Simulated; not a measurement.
**Charge state −1 of Te_N in AlN (F-43m)**

How does the lattice of AlN (F-43m) respond to Te_N at charge −1, and which states lie at the filling edge? The model is a cell of 54 host atoms with 1 N taken out and 1 Te put in.

Calculated with an electronic-structure code; plane-wave PAW DFT, r2SCAN; relaxation and single points of a defect supercell at fixed charge in a uniform background.

## (1) Set-up

The cell holds 54 atoms: 27 Al, 26 N and 1 Te. Its edges and angles: a = 9.269 Å, b = 9.269 Å, c = 9.269 Å, α = 60.0°, β = 60.0°, γ = 60.0°. It derives from AlN (space group F-43m). Nearest the centre at fractional (0.417, 0.417, 0.417): Te28 at 0.00 Å, Al29 at 1.89 Å, Al45 at 1.89 Å, Al33 at 1.89 Å, Al27 at 1.89 Å, N30 at 3.09 Å, N24 at 3.09 Å, N12 at 3.09 Å. The cell carries charge −1.

Coordinates:

```xyz
54
Lattice="0.0000 6.5542 6.5542 6.5542 0.0000 6.5542 6.5542 6.5542 0.0000" Properties=species:S:1:pos:R:3 pbc="T T T"
Al    0.0000    0.0000    0.0000
N     1.0924    1.0924    1.0924
Al    2.1847    2.1847    0.0000
N     3.2771    3.2771    1.0924
Al    4.3695    4.3695    0.0000
N     5.4618    5.4618    1.0924
Al    2.1847    0.0000    2.1847
N     3.2771    1.0924    3.2771
Al    4.3695    2.1847    2.1847
N     5.4618    3.2771    3.2771
Al    6.5542    4.3695    2.1847
N     7.6466    5.4618    3.2771
Al    4.3695    0.0000    4.3695
N     5.4618    1.0924    5.4618
Al    6.5542    2.1847    4.3695
N     7.6466    3.2771    5.4618
Al    8.7389    4.3695    4.3695
N     9.8313    5.4618    5.4618
Al    0.0000    2.1847    2.1847
N     1.0924    3.2771    3.2771
Al    2.1847    4.3695    2.1847
N     3.2771    5.4618    3.2771
Al    4.3695    6.5542    2.1847
N     5.4618    7.6466    3.2771
Al    2.1847    2.1847    4.3695
N     3.2771    3.2771    5.4618
Al    4.3695    4.3695    4.3695
Te    5.4618    5.4618    5.4618
Al    6.5542    6.5542    4.3695
N     7.6466    7.6466    5.4618
Al    4.3695    2.1847    6.5542
N     5.4618    3.2771    7.6466
Al    6.5542    4.3695    6.5542
N     7.6466    5.4618    7.6466
Al    8.7389    6.5542    6.5542
N     9.8313    7.6466    7.6466
Al    0.0000    4.3695    4.3695
N     1.0924    5.4618    5.4618
Al    2.1847    6.5542    4.3695
N     3.2771    7.6466    5.4618
Al    4.3695    8.7389    4.3695
N     5.4618    9.8313    5.4618
Al    2.1847    4.3695    6.5542
N     3.2771    5.4618    7.6466
Al    4.3695    6.5542    6.5542
N     5.4618    7.6466    7.6466
Al    6.5542    8.7389    6.5542
N     7.6466    9.8313    7.6466
Al    4.3695    4.3695    8.7389
N     5.4618    5.4618    9.8313
Al    6.5542    6.5542    8.7389
N     7.6466    7.6466    9.8313
Al    8.7389    8.7389    8.7389
N     9.8313    9.8313    9.8313
```

The host's dielectric constants go in as inputs: 4.64 for the electrons alone, 8.51 with the ions, computed on the host (DFPT, PBEsol, on the r2SCAN cell), and a cell off the functional's own equilibrium shifts the ionic part.

The cell's shortest repeat is 9.3 Å.

## (2) Relaxation, r2SCAN

Random displacements of about 0.05 Å break the site symmetry at the start, so that the relaxation can reach a distorted minimum if there is one. Forces are taken at one point at (¼, ¼, ¼). The cell holds 1 electron more than the neutral one, with a uniform background that keeps it neutral on the whole.

Contents of qm1.relax/input.yaml:

```yaml
crystal:
  lattice:
    - [0.0, 2.18472995, 2.18472995]
    - [2.18472995, 0.0, 2.18472995]
    - [2.18472995, 2.18472995, 0.0]
  atoms:
    - { symbol: Al, position: [0.0, 0.0, 0.0] }
    - { symbol: "N", position: [0.25, 0.25, 0.25] }
  supercell: [3, 3, 3]
  defects: [{ substitution: { at: 27, symbol: Te } }]
total_charge: -1
basis:
  ecutwfc: 500
  xc_grid: 2
hamiltonian:
  xc: r2scan
  pseudopotentials: { kind: paw, paw: { folder: soft_1 } }
kpoints:
  mp_grid: { grid: [1, 1, 1], shift: [0.25, 0.25, 0.25] }
scf:
  occupations: { method: fixed }
  max_iter: 100
output:
  forces: true
  charged_corrections: { epsilon: 4.64, static_epsilon: 8.51 }
relax:
  f_tol: 0.02
  max_steps: 80
  random_displacement: { amplitude: 0.05, seed: 6508 }
checkpoint:
  write: "../qm1.relax.run"
  compress: false
  write_wavefunctions: true
  write_every: 100000
```

Started as:

```sh
$ dft run input.yaml --threads 4 --pin off --max-ram 7536MiB --backend cpu --events-out ev --progress --plain --runs-dir out
```

Numbers of over 12 decimals in the logs are rounded to 6 here.

Output:

```text
[... repeated set-up lines and file paths are left out, and long positions are rounded to six places ...]
Engine: dft, x86_64-unknown-linux-gnu
Pseudopotentials: kind: paw
Pseudopotential: Al, paw, valence charge 3, recommended cutoff 500 eV (meta_gga), soft_1/Al.paw
Pseudopotential: N, paw, valence charge 5, recommended cutoff 500 eV (meta_gga), soft_1/N.paw
Pseudopotential: Te, paw, valence charge 16, recommended cutoff 500 eV (meta_gga), soft_1/Te.paw
Functional definition: r2SCAN
  parameter k0 = 0.174
  parameter k1 = 0.065
  parameter a1 = 4.9479
  exchange = r2scan_x(k0 = k0, k1 = k1, a1 = a1)
  correlation = r2scan_c
Crystal: 54 atoms, lattice volume = 563.102 Å³
Basis set: ecut = 500 eV, 14331 PW (Γ), exchange–correlation on 144×144×144 points (8 copies of the dense FFT grid, shifted against one another)
Bands: 168, of which v1, the nominal top of the filled ones, is band 114 counted from 1 (113 counted from 0)
Symmetry: 1 space group operations
k-points: 1
Non-local potential: Al, projectors of the file, l = 0: 2, l = 1: 2, l = 2: 1
Non-local potential: N, projectors of the file, l = 0: 2, l = 1: 2, l = 2: 1
Non-local potential: Te, projectors of the file, l = 0: 2, l = 1: 2, l = 2: 2, l = 3: 1
PAW form: soft (Blöchl's): semilocal exchange-correlation on the pseudo side does not see the compensation charge
PAW frozen core: Al, regenerated for the run's functional (the file was generated under x = pbe(κ = 0.804, μ = 0.219515), c = pbe(β = 0.066725))
PAW frozen core: N, regenerated for the run's functional (the file was generated under x = pbe(κ = 0.804, μ = 0.219515), c = pbe(β = 0.066725))
PAW frozen core: Te, regenerated for the run's functional (the file was generated under x = pbe(κ = 0.804, μ = 0.219515), c = pbe(β = 0.066725))
PAW one-centre angular grid: Al, 302 points (default); XC on 160 Gauss nodes
PAW one-centre angular grid: N, 302 points (default); XC on 160 Gauss nodes
PAW one-centre angular grid: Te, 590 points (default); XC on 160 Gauss nodes
Initial density: superposition of atomic densities (chi_scale 0.1, normalization cell, long waves kept (reshape's long-wave potential 0.37 eV rms))
Initial wavefunctions: pseudopotential atomic-orbital guess
Functional: x = r2scan, c = r2scan; τ floored in thin density (d = 2e-4 eV/Å³)
SCF iter   1: F=—  HF=-31660.160098 eV  |F-HF|=—  |Δ(HF+E_count)|=         —  Δρ=1.26e-1  dr2=1.15e2  dr2_τ=1.36e1  ethr=3.10e-3  ⟨swp⟩=6.0  Hψ=581  notcnv=0  defer=52
preconditioner: auto → Resta (q_TF=auto, 2.347 Å⁻¹)  ε∞=3.3  [insulator: Δε(μ)=0.142 eV  Ē_g=15.178 eV  n_scr=112 (ndim 8)  ℏωp=23.1 eV  f_vac=0.000  ε∞_Penn≈3.3]
SCF iter   2: F=—  HF=-31634.022012 eV  |F-HF|=—  |Δ(HF+E_count)|=    2.61e1  Δρ=4.69e-2  dr2=1.00e1  dr2_τ=2.32e0  ethr=3.10e-3  ⟨swp⟩=4.0  Hψ=299  notcnv=0  defer=49
SCF iter   3: F=—  HF=-31635.923836 eV  |F-HF|=—  |Δ(HF+E_count)|=    1.90e0  Δρ=2.35e-2  dr2=2.41e0  dr2_τ=1.19e-1  ethr=3.10e-3  ⟨swp⟩=4.0  Hψ=291  notcnv=0  defer=50
SCF iter   4: F=—  HF=-31636.243814 eV  |F-HF|=—  |Δ(HF+E_count)|=   3.20e-1  Δρ=1.03e-2  dr2=1.28e0  dr2_τ=2.46e-2  ethr=1.06e-3  ⟨swp⟩=3.0  Hψ=205  notcnv=0  defer=52
SCF iter   5: F=—  HF=-31636.100532 eV  |F-HF|=—  |Δ(HF+E_count)|=   1.43e-1  Δρ=3.20e-3  dr2=9.72e-2  dr2_τ=1.82e-3  ethr=5.63e-4  ⟨swp⟩=3.0  Hψ=204  notcnv=0  defer=52
SCF iter   6: F=—  HF=-31636.087373 eV  |F-HF|=—  |Δ(HF+E_count)|=   1.32e-2  Δρ=1.66e-3  dr2=2.29e-2  dr2_τ=3.21e-4  ethr=4.26e-5  ⟨swp⟩=3.0  Hψ=232  notcnv=0  defer=52
SCF iter   7: F=—  HF=-31636.088795 eV  |F-HF|=—  |Δ(HF+E_count)|=   1.42e-3  Δρ=1.10e-3  dr2=1.41e-2  dr2_τ=1.65e-4  ethr=1.00e-5  ⟨swp⟩=3.0  Hψ=234  notcnv=0  defer=52
SCF iter   8: F=—  HF=-31636.088608 eV  |F-HF|=—  |Δ(HF+E_count)|=   1.87e-4  Δρ=6.49e-4  dr2=4.65e-3  dr2_τ=9.59e-5  ethr=6.19e-6  ⟨swp⟩=2.0  Hψ=203  notcnv=0  defer=52
SCF iter   9: F=—  HF=-31636.088134 eV  |F-HF|=—  |Δ(HF+E_count)|=   4.73e-4  Δρ=3.57e-4  dr2=1.35e-3  dr2_τ=4.70e-6  ethr=2.04e-6  ⟨swp⟩=1.0  Hψ=168  notcnv=0  defer=52
SCF iter  10: F=—  HF=-31636.088110 eV  |F-HF|=—  |Δ(HF+E_count)|=   2.45e-5  Δρ=2.41e-4  dr2=6.77e-4  dr2_τ=1.70e-6  ethr=5.91e-7  ⟨swp⟩=1.0  Hψ=119  notcnv=0  defer=52
SCF iter  11: F=-31636.088077 eV  HF=-31636.088079 eV  |F-HF|=2.88e-6  |Δ(HF+E_count)|=   3.05e-5  Δρ=3.06e-5  dr2=8.51e-6  dr2_τ=2.84e-7  ethr=4.39e-9  ⟨swp⟩=5.0  Hψ=597  notcnv=0
SCF 1 converged in 11 iterations: F = -31636.088077 eV  dr2 = 8.51e-6
  greatest PAW one-centre occupation: 0.999 electrons in one spin orbital (limit 2), on the Te atom at site 27 (counted from 0), in its partial waves of l = 2
relax step   1: F+E_penalty+E_count = -31636.08807653 eV  Δ(F+E_penalty+E_count) = +0.000e0 eV  max|allowed force component| = 1.398e1 eV/Å  Δτ_max = 0.0000 Å  (11 SCF iters, dr2 threshold 1.00e-5 eV, accepted)
[... the SCF cycles and remarks between the steps are left out from here to the last step ...]
relax step   2: F+E_penalty+E_count = -31647.34589449 eV  Δ(F+E_penalty+E_count) = -1.126e1 eV  max|allowed force component| = 5.745e0 eV/Å  Δτ_max = 0.1998 Å  (6 SCF iters, dr2 threshold 1.00e-4 eV, accepted)
relax step   3: F+E_penalty+E_count = -31651.00567046 eV  Δ(F+E_penalty+E_count) = -3.660e0 eV  max|allowed force component| = 4.045e0 eV/Å  Δτ_max = 0.2000 Å  (7 SCF iters, dr2 threshold 1.00e-4 eV, accepted)
relax step   4: F+E_penalty+E_count = -31653.32438945 eV  Δ(F+E_penalty+E_count) = -2.319e0 eV  max|allowed force component| = 1.013e0 eV/Å  Δτ_max = 0.1985 Å  (6 SCF iters, dr2 threshold 1.00e-4 eV, accepted)
relax step   5: F+E_penalty+E_count = -31653.77556262 eV  Δ(F+E_penalty+E_count) = -4.512e-1 eV  max|allowed force component| = 6.309e-1 eV/Å  Δτ_max = 0.1125 Å  (6 SCF iters, dr2 threshold 6.43e-5 eV, accepted)
relax step   6: F+E_penalty+E_count = -31653.86389954 eV  Δ(F+E_penalty+E_count) = -8.834e-2 eV  max|allowed force component| = 4.275e-1 eV/Å  Δτ_max = 0.0389 Å  (5 SCF iters, dr2 threshold 2.49e-5 eV, accepted)
relax step   7: F+E_penalty+E_count = -31653.89530996 eV  Δ(F+E_penalty+E_count) = -3.141e-2 eV  max|allowed force component| = 2.083e-1 eV/Å  Δτ_max = 0.0431 Å  (4 SCF iters, dr2 threshold 7.09e-5 eV, accepted)
relax step   8: F+E_penalty+E_count = -31653.90342059 eV  Δ(F+E_penalty+E_count) = -8.111e-3 eV  max|allowed force component| = 4.449e-2 eV/Å  Δτ_max = 0.0086 Å  (4 SCF iters, dr2 threshold 1.03e-5 eV, accepted)
SCF iter   1: F=—  HF=-31653.904454 eV  |F-HF|=—  |Δ(HF+E_count)|=         —  Δρ=2.33e-4  dr2=3.68e-4  dr2_τ=1.15e-3  ethr=1.79e-6  ⟨swp⟩=5.0  Hψ=330  notcnv=0  defer=52
SCF iter   2: F=—  HF=-31653.904378 eV  |F-HF|=—  |Δ(HF+E_count)|=   7.59e-5  Δρ=1.23e-4  dr2=9.23e-5  dr2_τ=2.41e-6  ethr=1.61e-7  ⟨swp⟩=3.0  Hψ=292  notcnv=0  defer=52
SCF iter   3: F=—  HF=-31653.904132 eV  |F-HF|=—  |Δ(HF+E_count)|=   2.46e-4  Δρ=3.74e-5  dr2=6.36e-6  dr2_τ=1.45e-6  ethr=4.05e-8  ⟨swp⟩=2.0  Hψ=202  notcnv=0  defer=48
SCF iter   4: F=—  HF=-31653.904132 eV  |F-HF|=—  |Δ(HF+E_count)|=   8.04e-9  Δρ=1.09e-5  dr2=4.94e-7  dr2_τ=4.52e-8  ethr=2.79e-9  ⟨swp⟩=2.0  Hψ=228  notcnv=0  defer=48
SCF iter   5: F=-31653.904132 eV  HF=-31653.904132 eV  |F-HF|=7.09e-10  |Δ(HF+E_count)|=   2.13e-7  Δρ=2.81e-6  dr2=4.23e-8  dr2_τ=4.93e-9  ethr=4.39e-11  ⟨swp⟩=4.0  Hψ=509  notcnv=0
SCF 9 converged in 5 iterations: F = -31653.904132 eV  dr2 = 4.23e-8
relax step   9: F+E_penalty+E_count = -31653.90413194 eV  Δ(F+E_penalty+E_count) = -7.114e-4 eV  max|allowed force component| = 1.164e-2 eV/Å  Δτ_max = 0.0032 Å  (5 SCF iters, accepted)
NSCF: frozen V_eff on 1 k-points
the band table was solved once a step of the walk had ended and its energy, with any forces and stress, was formed, with the checks that follow a solve (986 applications of the Hamiltonian). They found nothing against the state; [...]
iter 1 solved again at ethr=1.86e-11 eV; its pass at ethr=3.10e-3 eV (dr2=4.23e-8 eV) is discarded
SCF iter   1: F=—  HF=-31653.904132 eV  |F-HF|=—  |Δ(HF+E_count)|=         —  Δρ=2.81e-6  dr2=4.23e-8  dr2_τ=4.93e-9  ethr=1.86e-11  ⟨swp⟩=1.0  Hψ=470  notcnv=0
SCF iter   2: F=-31653.904132 eV  HF=-31653.904132 eV  |F-HF|=6.07e-9  |Δ(HF+E_count)|=   4.27e-9  Δρ=1.44e-6  dr2=1.07e-8  dr2_τ=6.89e-10  ethr=1.85e-11  ⟨swp⟩=3.0  Hψ=400  notcnv=0
SCF 10 converged in 2 iterations: F = -31653.904132 eV  dr2 = 1.07e-8
NSCF: frozen V_eff on 1 k-points
the band table was solved once a step of the walk had ended and its energy, with any forces and stress, was formed, with the checks that follow a solve (663 applications of the Hamiltonian). They found nothing against the state; [...]
SCF converged after 2 iterations
Free energy (F): -31653.904132 eV
Harris-Foulkes:  -31653.904132 eV  (|F-HF|=6.07e-9)
Internal energy: -31653.904132 eV  (E = F + TS)
E sigma→0 (E₀):  -31653.904132 eV
Fermi energy:    10.696958 eV
--- Per-component energies (eV) ---
  E_band       = 175.993838
  E_kinetic    = 4366.720187
  E_local      = -7161.181386  (includes V_loc(G=0)·N_el)
  E_nonlocal   = 1223.369699
  E_hartree    = 2941.283778
  E_xc         = -2676.088683
  E_vxc        = -3237.589179  (∫ρ·V_xc dr)
  E_paw        = -20913.173152  (= ΣΔE_a)
  E_vpaw       = -1070.116368  (= ΣTr[D̂ρ^β])
  E_aug_tail   = -0.000042  (compensation charges beyond the density's cutoff)
  E_vtau       = 172.223697  (kinetic-family band-sum trace: ∫τ·v_τ [+ j·A + Jᵃ·Aᵃ] dr)
  E_ewald      = -9432.727803
  E_core_change = -2.106730  (= ΣΔE_core)
  E_smearing   = -0.000000  (= −TS)
  E_closure    = 0.000000  (closes the sum)
  E_deformation_potential = -17.815074  (in the stress; not in F)
  Σ components = -31653.904132   (vs F -31653.904132, Δ=0.00e0)
--- Forces (eV/Å), atoms counted from 1 ---
  atom   1  Al    -0.00262656     0.00309790    -0.00378293
  atom   2  N      0.00412411    -0.00308285    -0.00278776
  [... 9 atoms left out ...]
  atom  12  N     -0.00542057    -0.00115687     0.00149851
  [... 3 atoms left out ...]
  atom  16  N     -0.00251914     0.00535123     0.00239539
  [... 10 atoms left out ...]
  atom  27  Al     0.00286202     0.00962980    -0.00222443
  atom  28  Te     0.01004485    -0.00169124    -0.00390984
  atom  29  Al    -0.00425255    -0.00509272    -0.00056989
  atom  30  N     -0.00050537     0.00148207     0.00050991
  [... 2 atoms left out ...]
  atom  33  Al     0.00188445    -0.00087161    -0.00632536
  atom  34  N     -0.00022590     0.00069422    -0.00205707
  [... 10 atoms left out ...]
  atom  45  Al    -0.00170273    -0.00191515    -0.00920760
  atom  46  N      0.00184774     0.00546768    -0.00210989
  [... 8 atoms left out ...]
  max |Σ_I F_I| component: 1.23e-2 eV/Å
--- Charged-cell corrections in eV (Makov–Payne, q = -1.000 e, ε = 8.510) ---
  F (periodic)     = -31653.904132  (uncorrected; the corrections below are reported, never added to it)
  E_corr1          = +0.295917  (monopole, q²α_M/2εL)
  F Makov-Payne    = -31653.608215  (F + E_corr1; no measured alignment; for a localised charge, not one spread in a band: unchecked)
  no potential alignment in this run, which stands beside a crystal: run the host's input off dft write-host-input, and read the two finished runs by dft place-levels (neither reads a slab, a wire or a sheet, whose cell leaves a vacuum)
--- Band table (eV) ---
  k-point 0: bands = ["-27.6688", "-27.6627", "-27.6385", "-27.6159", [... 160 left out ...] "18.8613", "18.8964", "19.0139", "19.1886"]
--- Relaxed structure (9 steps of the walk, 9 accepted, 0 SCFs on fresh bases) ---
  F+E_penalty+E_count = -31653.90413194 eV   max|allowed force component| = 1.164e-2 eV/Å
  atoms:
    - { symbol: Al, position: [-0.001068, 0.002857, -0.001995] }
    - { symbol: N, position: [0.074780, 0.095602, 0.073792] }
    [... 9 atoms left out ...]
    - { symbol: N, position: [0.077836, 0.416707, 0.755561] }
    [... 3 atoms left out ...]
    - { symbol: N, position: [0.070845, 0.747428, 0.424615] }
    [... 10 atoms left out ...]
    - { symbol: Al, position: [0.316995, 0.307302, 0.316081] }
    - { symbol: Te, position: [0.414318, 0.424649, 0.413336] }
    - { symbol: Al, position: [0.317346, 0.307806, 0.724419] }
    - { symbol: N, position: [0.416971, 0.417233, 0.755696] }
    [... 2 atoms left out ...]
    - { symbol: Al, position: [0.307657, 0.744545, 0.306747] }
    - { symbol: N, position: [0.424782, 0.747031, 0.423851] }
    [... 10 atoms left out ...]
    - { symbol: Al, position: [0.725348, 0.307783, 0.316468] }
    - { symbol: N, position: [0.756608, 0.417237, 0.416047] }
    [... 8 atoms left out ...]
```

The job ended after 1.8 min (4 threads of Intel Xeon Platinum 8259CL at 2.50GHz (Skylake/Cascade Lake), shared host; peak memory 1.3 GiB).

The steps of the relaxation:

| step | energy less that of the first step (eV) | largest force component (eV/Å) |
| --- | --- | --- |
| 1 | 0.0000 | 13.9790 |
| 2 | -11.2578 | 5.7449 |
| 3 | -14.9176 | 4.0447 |
| 4 | -17.2363 | 1.0126 |
| 5 | -17.6875 | 0.6309 |
| 6 | -17.7758 | 0.4275 |
| 7 | -17.8072 | 0.2083 |
| 8 | -17.8153 | 0.0445 |
| 9 | -17.8161 | 0.0116 |

The atoms that moved most (Å, from the sites as typed, ahead of the random displacement, the mean shift of all atoms taken out):

| atom | dx | dy | dz | length |
| --- | --- | --- | --- | --- |
| Al33 | 0.341 | -0.342 | 0.341 | 0.591 |
| Al27 | -0.279 | -0.220 | -0.279 | 0.451 |
| Al45 | -0.273 | 0.274 | 0.216 | 0.443 |
| Al29 | 0.216 | 0.274 | -0.273 | 0.443 |
| Al21 | -0.105 | -0.120 | -0.105 | 0.191 |
| Al19 | 0.113 | 0.102 | -0.104 | 0.184 |
| Al3 | -0.104 | 0.101 | 0.114 | 0.184 |
| N22 | -0.097 | -0.009 | -0.097 | 0.138 |

The largest force component ends at 0.0116 eV/Å, within the tolerance of 0.02 eV/Å. The energy fell by 17.82 eV, counted from the randomly displaced start.

Neighbours of Te28 at the end:

| atom | distance (Å) |
| --- | --- |
| Al45 | 2.356 |
| Al29 | 2.357 |
| Al27 | 2.363 |
| Al33 | 2.421 |
| N34 | 3.088 |
| N32 | 3.089 |
| N16 | 3.091 |
| N26 | 3.140 |
| N10 | 3.141 |
| N44 | 3.145 |
| N12 | 3.146 |
| N46 | 3.151 |
| N30 | 3.152 |

[end of part 1 of 2]

[Logs are printed without paths, hosts, clocks, repeated set-up lines and the standing remarks that a program may print on its own settings, such as how far it seeks lower states.]

[Hosts, paths, dates, database ids (printed as entryN), source tags and the programs' standing remarks are cut or masked in the printed files.]

[A defect's name tells the site on which it was built; relaxed atoms can leave that site.]

[For some hosts the program warned that the k-mesh of the response run may be too coarse for force constants and the static dielectric constant; such warnings are not shown here.]
